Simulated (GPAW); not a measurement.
The Ti L₃ edge of atom 2 in BaTiO3 (R3m), with 3 O at 1.87 Å and 3 O at 2.14 Å (distorted octahedral, site symmetry 3m), was computed in 2 ways: full core hole (charged cell) and no core hole. Program and functional: GPAW, LDA, Gaussian full width 0.9 eV up to 4 eV, rising linearly to 3.5 eV at 25 eV; cells of 5 and 10 atoms (the run without a hole in the smaller).

Each run is counted from its own lowest empty level or Fermi level and scaled to a mean of 1 over its first 20 eV.

| E (eV) | run 1 | run 2 |
| --- | --- | --- |
| -2.0 | 0.00 | 0.00 |
| -1.5 | 0.00 | 0.00 |
| -1.0 | 0.01 | 0.05 |
| -0.5 | 0.14 | 1.10 |
| 0.0 | 1.07 | 6.39 |
| 0.5 | 2.76 | 9.75 |
| 1.0 | 4.91 | 3.91 |
| 1.5 | 6.35 | 1.88 |
| 2.0 | 3.94 | 5.07 |
| 2.5 | 2.37 | 4.98 |
| 3.0 | 2.44 | 2.97 |
| 3.5 | 2.34 | 1.00 |
| 4.0 | 2.04 | 0.11 |
| 4.5 | 1.95 | 0.11 |
| 5.0 | 1.68 | 0.36 |
| 5.5 | 1.16 | 0.53 |
| 6.0 | 0.71 | 0.40 |
| 6.5 | 0.44 | 0.19 |
| 7.0 | 0.28 | 0.14 |
| 7.5 | 0.14 | 0.16 |
| 8.0 | 0.05 | 0.17 |
| 8.5 | 0.02 | 0.14 |
| 9.0 | 0.02 | 0.09 |
| 9.5 | 0.02 | 0.05 |
| 10.0 | 0.04 | 0.02 |
| 10.5 | 0.06 | 0.02 |
| 11.0 | 0.11 | 0.02 |
| 11.5 | 0.16 | 0.04 |
| 12.0 | 0.21 | 0.07 |
| 12.5 | 0.25 | 0.12 |
| 13.0 | 0.28 | 0.17 |
| 13.5 | 0.31 | 0.21 |
| 14.0 | 0.34 | 0.24 |
| 14.5 | 0.37 | 0.27 |
| 15.0 | 0.38 | 0.30 |
| 15.5 | 0.38 | 0.33 |
| 16.0 | 0.36 | 0.36 |
| 16.5 | 0.34 | 0.37 |
| 17.0 | 0.34 | 0.37 |
| 17.5 | 0.34 | 0.35 |
| 18.0 | 0.34 | 0.34 |
| 18.5 | 0.33 | 0.33 |
| 19.0 | 0.31 | 0.32 |
| 19.5 | 0.28 | 0.31 |
| 20.0 | 0.25 | 0.29 |
| 20.5 | 0.23 | 0.26 |
| 21.0 | 0.21 | 0.23 |
| 21.5 | 0.20 | 0.21 |
| 22.0 | 0.20 | 0.20 |
| 22.5 | 0.20 | 0.19 |
| 23.0 | 0.20 | 0.19 |
| 23.5 | 0.20 | 0.19 |
| 24.0 | 0.21 | 0.20 |
| 24.5 | 0.22 | 0.20 |
| 25.0 | 0.23 | 0.21 |
| 25.5 | 0.25 | 0.22 |
| 26.0 | 0.28 | 0.23 |
| 26.5 | 0.31 | 0.25 |
| 27.0 | 0.33 | 0.27 |
| 27.5 | 0.35 | 0.29 |
| 28.0 | 0.37 | 0.32 |
| 28.5 | 0.37 | 0.34 |
| 29.0 | 0.37 | 0.36 |
| 29.5 | 0.36 | 0.37 |
| 30.0 | 0.35 | 0.37 |
| 30.5 | 0.34 | 0.37 |
| 31.0 | 0.34 | 0.36 |
| 31.5 | 0.35 | 0.35 |
| 32.0 | 0.36 | 0.35 |

Question: Which run is which?

Run 1: no core hole (area from −2 to 6 eV 16.8, main maxima 1.4 eV (6.39), 3.2 eV (2.47) and 15.1 eV (0.39)). Run 2: full core hole (charged cell) (area from −2 to 6 eV 19.2, main maxima 0.4 eV (9.97), 2.2 eV (5.64) and 5.5 eV (0.53)). With each curve scaled to its own mean, the area from −2 to 6 eV with the hole is 19.2 against 16.8, and the centre of weight from −1 to 20 eV moves by -1.2 eV; the shape changes all the same, by 99 % r.m.s.

Measured cost of the runs behind these results (GPAW, LDA, BaTiO3, cutoff 500 eV), all on 4 MPI ranks of Arm Neoverse V2, shared host:

| run | atoms | k-mesh | spectrum's k-mesh | empty bands | core hole | wall time |
| --- | --- | --- | --- | --- | --- | --- |
| SCF | 5 | 6×6×6 | – | – | – | 17 s |
| core-level spectrum | 5 | 6×6×6 | 6×6×6 | 46 | – | 43 s |
| core-level spectrum | 10 | 4×4×4 | 5×5×5 | 89 | FCH | 2 min |

[Hosts, paths, dates, database ids (printed as entryN), source tags and the programs' standing remarks are cut or masked in the printed files.]

[Lists of maxima count a maximum above −3 eV only where it reaches 4 % of the highest in the window and stands out from its surroundings by 2 % of it (1.5 % where it reaches 55 %); shoulders and weaker maxima are passed over, and of the rest the first, up to two pre-edge ones and the few strongest are named.]

[This study's Quantum ESPRESSO runs used version 7.5.]
